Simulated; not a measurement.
# HfCo: exchange against strain, a fit and a prediction

How does one exchange coupling of HfCo follow strain? One row of the series is withheld as a test of the fit.

Main program and level: unnamed code; PBEsol; plane-wave spin-polarised DFT, collinear, PAW, exchange couplings from one run's states; PAW set soft_1.

In doubt: warnings of the run leave room for a lower electronic state (in some of the runs), so energies may not be the lowest and differences between runs may mislead.

## (1) Starting point

Symmetry: Pm-3m, No. 221, cubic system. The conventional cell has a = 3.164 Å, b = 3.164 Å, c = 3.164 Å, α = 90.00°, β = 90.00°, γ = 90.00°. Hf has 8 Co at 2.74 Å nearest. Co has 8 Hf at 2.74 Å nearest. Farther neighbours are not listed.

## (2) The reference run

input.yaml

```yaml
crystal:
  lattice:
    - [3.164, 0.0, 0.0]
    - [0.0, 3.164, 0.0]
    - [0.0, 0.0, 3.164]
  atoms:
    - { symbol: Hf, position: [0.5, 0.5, 0.5] }
    - { symbol: Co, position: [0.0, 0.0, 0.0], spin: 0.7 }
magnetization:
  spin_polarized: true
kpoints:
  mp_grid: { grid: [12, 12, 12] }
  band_path:
    path:
      - [0.0, 0.0, 0.0]
      - [0.0, 0.5, 0.0]
      - [0.5, 0.5, 0.0]
      - [0.0, 0.0, 0.0]
      - [0.5, 0.5, 0.5]
      - [0.0, 0.5, 0.0]
      - [0.5, 0.5, 0.5]
    npoints: 11
hamiltonian:
  xc: pbesol
  pseudopotentials: { kind: paw, paw: { folder: soft_1 }, xc_functional: pbe }
scf:
  occupations: { method: fermi_dirac, width: 0.1 }
  lower_state_search: "off"
output:
  write_bands: true
  eigenstates:
    nscf_kmesh: { grid: [12, 12, 12] }
    top_band: c44
    exchange_couplings: { magnetic: [{ species: Co }] }
checkpoint:
  read: ground.run
```

On the command line:

```
> dft run input.yaml --threads 4 --pin off --max-ram 8192MiB --backend cpu --events-out ev --progress --plain --runs-dir out
```

Numbers of over 12 decimals in the logs are rounded to 6 here.

What it wrote:

```text
[...]
k-point 0 ↑: bands = [... 18 lower, 17.5640, 17.5640, 17.5640, 20.0438, 20.0438, 24.4239, 24.4239, 24.4239, ... 1 higher]
  k-point 1 ↑: bands = [... 18 lower, 17.5575, 17.5575, 17.5839, 19.9759, 20.0703, 23.8644, 23.8644, 24.3973, ... 1 higher]
  k-point 2 ↑: bands = [... 18 lower, 17.5422, 17.5422, 17.6392, 19.7774, 20.0892, 22.8910, 22.8910, 24.3237, ... 1 higher]
  k-point 83 ↓: bands = [... 18 lower, 17.3399, 17.3399, 17.3399, 19.0115, 19.0115, 23.9990, 25.9187, 25.9187, ... 1 higher]
[key lines of the parts left out:]
SCF converged after 2 iterations
Magnetization: 0.5841 μB (21.7920 up, 21.2080 down)
Free energy (F): -20692.559976 eV
Fermi energy:    19.189567 eV
```

Run time: 81 s. Hardware: 4 threads of Arm Neoverse V2, shared host; peak memory 1.3 GiB.

The state is ferromagnetic, the couplings are taken by the formula for constrained moments, and E = −Σ J_ij e_i·e_j over ordered pairs of unit vectors. The series follows the Co–Co pairs at 3.16 Å that are the strongest in this run. The other runs scale the cell and the atoms with it by 1 + ε, without relaxing, and converge the same order anew.

## (3) The series

| strain ε (%) | J (meV) | mean-field temperature (K) | largest moment (μB) | cheapest rotation on the mesh | gap |
| --- | --- | --- | --- | --- | --- |
| -2 | 0.4979 | 47.5 | 0.44 | negative | none |
| -1 | ? | ? | ? | ? | ? |
| 0 | 1.336 | 110 | 0.69 | negative | none |
| +1 | 2.307 | 154 | 0.84 | negative | none |
| +2 | 3.485 | 208 | 0.96 | negative | none |
| +4 | 5.271 | 303 | 1.12 | not negative | none |

Not in the table, since the run failed, left the order or spin state, lacked empty bands or strained the cell another way: isotropic strain -4 % (J = 0.00621 meV, largest moment 0.0542 μB). The cheapest rotation is the lowest energy of a small turn of the moments; a negative one marks a state that is not the lowest by its couplings. Wanted: J at strain ε = -1 %.

## (4) The fit

J is a net of several terms, and no law is assured; as a first guess try a power of the distance, |J| ∝ d^(−n), a straight line of ln|J| against ln(1 + ε): ln|J| = a + b ln(1 + ε), with n = −b.

| x = ln(1 + ε) | y = ln\|J\| | x − x̄ | y − ȳ | fit |
| --- | --- | --- | --- | --- |
| -0.02020 | -0.6974 | -0.0300 | -1.37 | -0.5500 |
| 0 | 0.2897 | -0.00975 | -0.378 | 0.2713 |
| 0.009950 | 0.8359 | 2.0e-4 | 0.168 | 0.6758 |
| 0.01980 | 1.248 | 0.0100 | 0.581 | 1.076 |
| 0.03922 | 1.662 | 0.0295 | 0.994 | 1.866 |

With x̄ = 0.009754 and ȳ = 0.6678, least squares gives b = Σ(x − x̄)(y − ȳ)/Σ(x − x̄)² = 40.65 and a = ȳ − b x̄ = 0.2713. At x = -0.01005 the line gives y = -0.1373, so J = 0.872 meV.

## (5) Results

| Property | Result |
| --- | --- |
| J predicted by the fit | 0.872 meV |
| J of the withheld run | 0.816 meV |
| mean-field temperature of the withheld run | 74.2 K |
| largest moment of the withheld run | 0.555 μB |
| its cheapest rotation and gap | negative, none |

**Reading.** The fit predicts 0.872 meV, and the withheld run gave 0.816 meV: a miss of 6.9 %. The line holds the rows used within 23 % of J, so this law does not describe the series. No exponent is read from so poor a fit. In 6 of the 6 runs the program gave no Tyablikov temperature (state not lowest and mean unsettled). Where the cheapest rotation is negative the state is not the lowest by its own couplings, or nearly so, and the mean-field temperature can be that of another order; the fit is made on J alone.

To bear in mind: Computed site moments are counted inside spheres whose size follows the cell. Atoms were strained with the cell and not relaxed. Temperatures are mean-field values for classical spins, which lie above the model's own transition. Against total energies, these couplings put the other orders at 10 meV («antiferro q=(1/2,1/2,1/2) +−», self-consistent 9.5) and 17 meV («antiferro q=(0,0,1/2) +−», self-consistent 10) a magnetic atom above «ferro +» (free energies at a smearing of 0.1 eV; pairs out to 11.4 Å, the last 1 Å of which moves the sums by up to 0.98 meV; q in fractions of the reciprocal vectors of the smallest cell). Against total energies, removing the moments altogether costs 11 meV a magnetic atom in free energy at this smearing and 16 meV at zero width, no more than the order of the 14 meV that disordering costs in the model, so a model of fixed moments is doubtful. The cell is a database entry; whether it is the phase that this substance takes at low temperature was not checked, so the results belong to this structure alone. The program's own search for lower states was off in the run that this rests on.

[Logs and program files are shortened in this print: banners, set-up blocks, solver, clock and traceback lines can be left out without a mark of their own.]

[Logs are printed without paths, hosts, clocks, repeated set-up lines and the standing remarks that a program may print on its own settings, such as how far it seeks lower states.]

[Hosts, paths, dates, database ids (printed as entryN), source tags and the programs' standing remarks are cut or masked in the printed files.]

[Where a cell is said to come from a database of computed structures, the database is the Materials Project.]
